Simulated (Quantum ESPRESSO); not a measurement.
# Calculated records

## KMnAs: non-collinear starts

The structure is tetragonal, space group P4/nmm (No. 129). The conventional cell has a = 4.372 Å, b = 4.372 Å, c = 7.975 Å, α = 90.00°, β = 90.00°, γ = 90.00°. Nearest to K lie 6 As at 3.40 to 4.13 Å and 4 Mn at 3.53 Å and 4 K at 3.94 Å. Mn has 4 As at 2.58 Å and 4 Mn at 3.09 Å and 4 K at 3.53 Å nearest. Nearest to As lie 4 Mn at 2.58 Å and 6 K at 3.40 to 4.13 Å and 4 As at 4.12 Å. Farther neighbours are not listed.

- method: LDA; plane waves with GBRV 1.5 LDA potentials, no spin-orbit coupling (and 1 further level or step)
- program: Quantum ESPRESSO 7.5
- settings of one run: GBRV 1.5 LDA, cutoff 462.59 eV, 4×4×3 k-mesh, 78 bands, fermi-dirac occupations, smearing width 0.136 eV, SCF threshold 1.20e-8, starting moments 0 0 3.5 3.5 0 0 μB
- cost: 4 runs, 31 min in all on 4 MPI ranks of Intel Xeon Platinum 8259CL at 2.50GHz (Skylake/Cascade Lake), shared host (the runs of this entry)
- notes: Without spin–orbit coupling only the angles between moments matter. The cell holds only so many moments, so longer spirals cannot form in it.
- lowest start: random 2, two sublattices 90 degrees apart and random 1
- its final state: antiferromagnetic
- its moments: 3.53 μB
- its net moment: 0.00385 μB a cell

No finished start ends non-collinear. The mesh is coarse, so differences of some ten meV can be noise where moments are itinerant.

[Hosts, paths, dates, database ids (printed as entryN), source tags and the programs' standing remarks are cut or masked in the printed files.]

[Where a cell is said to come from a database of computed structures, the database is the Materials Project.]
